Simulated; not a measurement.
# LaBiS2O (P4/nmm): band gap by G0W0 on LDA, part 2 of 2

Aim: the quasiparticle gap of LaBiS2O (P4/nmm), starting from LDA.

LDA, then G0W0 on it, plane waves, PAW. Known limits of the many-body steps: finite bands, screening cutoff and k mesh; no spin-orbit coupling in G0W0.

So far. Step 2 (The LDA band structure): Over mesh and path the gap is 0.827 eV, from k = Γ to k = (0.000, 0.500, 0.000). The least direct gap found is 0.829 eV, at k = (0.000, 0.500, 0.000). Step 3 (One-shot GW): Over 15 of 20 irreducible mesh points the G0W0 gap is 1.242 eV, direct, at k = (0.000, -0.500, 0.000). The LDA gap of this run on the mesh is 0.829 eV.

In doubt: masses and optical values from hybrid runs of this build are listed as unsure (in some of the runs), which bears on the screening that GW takes from such a start.

## (4) Spin-orbit coupling in LDA

This run has two-component orbitals with spin-orbit coupling.

This step: DFT, LDA with spin-orbit coupling, plane waves, PAW.

File input.yaml:

```yaml
crystal:
  lattice:
    - [4.055497, 0.0, 0.0]
    - [0.0, 4.055497, 0.0]
    - [0.0, 0.0, 14.173265]
  atoms:
    - { symbol: La, position: [0.5, 0.0, 0.587742] }
    - { symbol: La, position: [0.0, 0.5, 0.412258] }
    - { symbol: Bi, position: [0.0, 0.5, 0.867775] }
    - { symbol: Bi, position: [0.5, 0.0, 0.132225] }
    - { symbol: S, position: [0.5, 0.0, 0.89002] }
    - { symbol: S, position: [0.0, 0.5, 0.10998] }
    - { symbol: S, position: [0.0, 0.5, 0.690201] }
    - { symbol: S, position: [0.5, 0.0, 0.309799] }
    - { symbol: O, position: [0.0, 0.0, 0.5] }
    - { symbol: O, position: [0.5, 0.5, 0.5] }
kpoints:
  mp_grid: { grid: [6, 6, 2] }
  band_path:
    path:
      - [0.0, 0.0, 0.0]
      - [0.0, 0.5, 0.0]
      - [0.5, 0.5, 0.0]
      - [0.0, 0.0, 0.5]
      - [0.0, 0.5, 0.5]
      - [0.5, 0.5, 0.5]
    npoints: 1
hamiltonian:
  xc: lda
scf:
  occupations: { method: fermi_dirac, width: 0.02 }
  n_extra_bands: 14
magnetization:
  noncollinear: true
  spin_orbit: true
output:
  eigenvalues: true
```

Launch:

```bash
$ dft run input.yaml --threads 16 --pin off --max-ram 82944MiB --backend cuda --events-out ev --progress --plain --runs-dir out --devices 1 --max-vram 78GiB
```

Numbers of over 12 decimals in the logs are rounded to 6 here.

The program printed:

```text
[...]
GPUs: using 1 of 1 available (devices: 1).
[...]
non-collinear run that drives no moment, with spin-orbit: no starting moment large enough to seed its density (crystal.atoms[].spin), no starting occupations that ask for one, no magnetisation constraint and no magnetic field, so the semilocal B_xc is pinned to zero
concurrent solve slots: 10 of 16 are kept, ahead of what memory takes: no pass of the eigensolver takes more rounds on 10
[...]
Crystal: 10 atoms, lattice volume = 233.108 Å³
Basis set: ecut = 420 eV, 4575 PW (Γ)
Bands: 102, of which v1, the nominal top of the filled ones, is band 88 counted from 1 (87 counted from 0)
Symmetry: 16 space group operations + 16 with time reversal
[...]
k-points: 20 of 72
Projection manifold: j_resolved (fully-relativistic pseudo-atomic orbitals)
[...]
SCF iter   1: F=—  HF=-41017.047767 eV  |F-HF|=—  |Δ(HF+E_count)|=         —  Δρ=4.24e-2  dr2=1.09e1  dr2_m=0.00e0 (ungated)  ethr=3.10e-3  |M|=0.00e0 ∫|m|=0.00e0 μB  |m|>n=0.0e0 m-floor=0.0e0 τ_xc=0.0e0  β_m=0.30  ⟨swp⟩=4.5  Hψ=4837  notcnv=0
[...]
spin=Noncollinear: Resta preconditioning applied to the charge; magnetization (m_x, m_y, m_z) channels mix plain (no charge-response kernel on spin).
SCF iter   2: F=—  HF=-41015.546875 eV  |F-HF|=—  |Δ(HF+E_count)|=    1.50e0  Δρ=2.01e-2  dr2=2.94e0  dr2_m=0.00e0 (ungated)  ethr=3.10e-3  |M|=0.00e0 ∫|m|=0.00e0 μB  |m|>n=0.0e0 m-floor=0.0e0 τ_xc=0.0e0  β_m=0.41  ⟨swp⟩=8.7  Hψ=3311  notcnv=0  defer=78
[...]
SCF 1 converged in 10 iterations: F = -41014.981808 eV  dr2 = 1.59e-8
[...]
SCF converged after 10 iterations
[...]
E sigma→0 (E₀):  -41014.981808 eV
Entropy (-TS):   -0.000001 eV (-0.000 meV/atom)
Fermi energy:    7.628432 eV
[...]
--- Band table (eV; the first three rows and the last of 20) ---
[...]
```

Run time: 1.9 s. Hardware: 1 × NVIDIA GB200 (shared by 2 runs) with 16 threads of Arm Neoverse V2, shared host; peak memory 1.4 GiB.

Numbers from this step:

* gap: 0.4799 eV
* valence top at: X
* conduction bottom at: X
* least direct gap: 0.4799 eV

Over mesh and listed points the gap is 0.480 eV, direct, at k = (0.000, 0.500, 0.000). LDA+SOC against LDA: 0.480 − 0.827 = −0.347 eV. Mesh, set of files and cutoff are the same, but the valence top lies at another k point, so this need not be the shift of one pair of states. The spin-orbit run sees mesh and listed points alone, so its gap is an upper bound: the coupling can move an edge off these points, and the change over the zone, its sign included where it is small, is not known.

## (5) The runs together

Each gap is the least one over the points named; times are wall times on shared hosts, not benchmarks. A G0W0 time includes the run's own self-consistent start. Runs with listed points see these and the mesh alone, so an edge that moves elsewhere is missed. Rows marked * are further runs, not shown as steps, whose inputs differ from the G0W0 step on the same start in the columns given; solver thresholds can differ too. Symmetry makes (0.000, 0.500, 0.000) and (0.000, -0.500, 0.000) one point.

```
    level   mesh       files, cutoff  bands summed, screening                            points  gap (eV)             valence top       conduction bottom  least direct gap (eV)     time
      LDA  6×6×2  soft_2 PAW, 420 eV                        -                     mesh and path     0.827                       Γ   (0.000, 0.500, 0.000)                  0.829    1.5 s
  LDA+SOC  6×6×2  soft_2 PAW, 420 eV                        -            mesh and listed points     0.480   (0.000, 0.500, 0.000)   (0.000, 0.500, 0.000)                  0.480    1.9 s
G0W0@LDA*  6×6×2    hard PAW, 930 eV              747, 120 eV  15 of 20 irreducible mesh points     1.192  (0.000, -0.500, 0.000)  (0.000, -0.500, 0.000)                  1.192     79 s
 G0W0@LDA  6×6×2    hard PAW, 930 eV             1549, 200 eV  15 of 20 irreducible mesh points     1.242  (0.000, -0.500, 0.000)  (0.000, -0.500, 0.000)                  1.242  4.4 min
```

## (6) Outcome

| Quantity | Value |
| --- | --- |
| LDA gap over mesh and path | 0.827 eV, from k = Γ to k = (0.000, 0.500, 0.000) |
| G0W0@LDA gap over 15 of 20 irreducible mesh points | 1.242 eV, direct, at k = (0.000, -0.500, 0.000) |
| LDA+SOC gap over mesh and listed points | 0.480 eV |
| GW settings | 6×6×2 mesh, 1497 empty bands, screening to 200 eV, hard PAW files |
| known limits | finite bands, screening cutoff and k mesh; no spin-orbit coupling in G0W0 |

What this shows: Over 15 of 20 irreducible mesh points the G0W0 gap is 1.242 eV, direct, at k = (0.000, -0.500, 0.000). The LDA gap of this run on the mesh is 0.829 eV. Other states bound it: the two that bound the G0W0 gap lie 0.835 eV apart in LDA, so state for state the correction is 1.242 − 0.835 = +0.407 eV, while gap against gap it is 1.242 − 0.829 = +0.413 eV. The valence state moves by 7.611 − 7.862 = −0.251 eV and the conduction state by 8.853 − 8.697 = +0.156 eV, on the run's own scale; with 747 bands the edge states move by −0.071 and +0.285 eV, so the split between the edges depends on the bands and cutoff. Both edges that LDA shows over mesh and path lie at k points where levels were corrected. G0W0 has the valence top at another k point than that. Levels at other points were not corrected, so a lower G0W0 gap elsewhere in the zone is not ruled out. From 747 bands and 120 eV to 1549 bands and 200 eV the gap moves by 1.242 − 1.192 = +0.050 eV; bands and screening cutoff rise together, so their parts are not told apart. Two runs can't test a law of convergence, so the limit is not known. G0W0 on other starts in this series, not shown as steps and not all at these settings: 1.381 eV on r2SCAN (6×6×2, hard PAW, 1549 bands, 200 eV) and 1.476 eV on HSE06 (6×6×2, hard PAW, 1549 bands, 200 eV). LDA+SOC against LDA: 0.480 − 0.827 = −0.347 eV. Mesh, set of files and cutoff are the same, but the valence top lies at another k point, so this need not be the shift of one pair of states. The spin-orbit run sees mesh and listed points alone, so its gap is an upper bound: the coupling can move an edge off these points, and the change over the zone, its sign included where it is small, is not known. What spin-orbit coupling does to the G0W0 levels was not computed, so no sum with the G0W0 gap is formed. For the G0W0 step: the program marks 1 of the 90 corrected levels as in doubt (energies apart), neither edge state among them. The G0W0 runs are scalar-relativistic. The cell holds La; where the f levels lie against the gap was not analysed here. No pair of G0W0 runs that differ in the mesh alone is shown (6×6×2 is a supercell whose nearest images lie 24 Å apart), so the error from the mesh is not known here. G0W0 is shown with one set of atomic data (hard PAW), so the error from the files is not known here. Failed or unusable runs on LDA in this series, left out of the table: G0W0@LDA (6×6×2 mesh, all-electron files, 1497 empty bands) was refused by the program for memory.

[Paths, hosts, dates, memory and timing lines, banners, echoed tables and standing remarks are left out of the program output.]

[Logs are printed without paths, hosts, clocks, repeated set-up lines and the standing remarks that a program may print on its own settings, such as how far it seeks lower states.]

[Runs of the session that timed out or met a known fault of the program may be left out.]

[Cells called generated may have been cut or substituted from an entry of the Crystallography Open Database or the Materials Project.]

[Hosts, paths, dates, database ids (printed as entryN), source tags and the programs' standing remarks are cut or masked in the printed files.]

[Where an RPA ε∞ is given, it is that of the G0W0 mesh and is not shown converged in it. Names of k-points follow the symmetry that the program found, which can be lower than the space group named. Band edges on a path are those of the sampled points; other points can move an edge, and change direct to indirect where valleys lie close.]

[Hybrid gaps are those of their k-mesh and are not shown converged in it.]
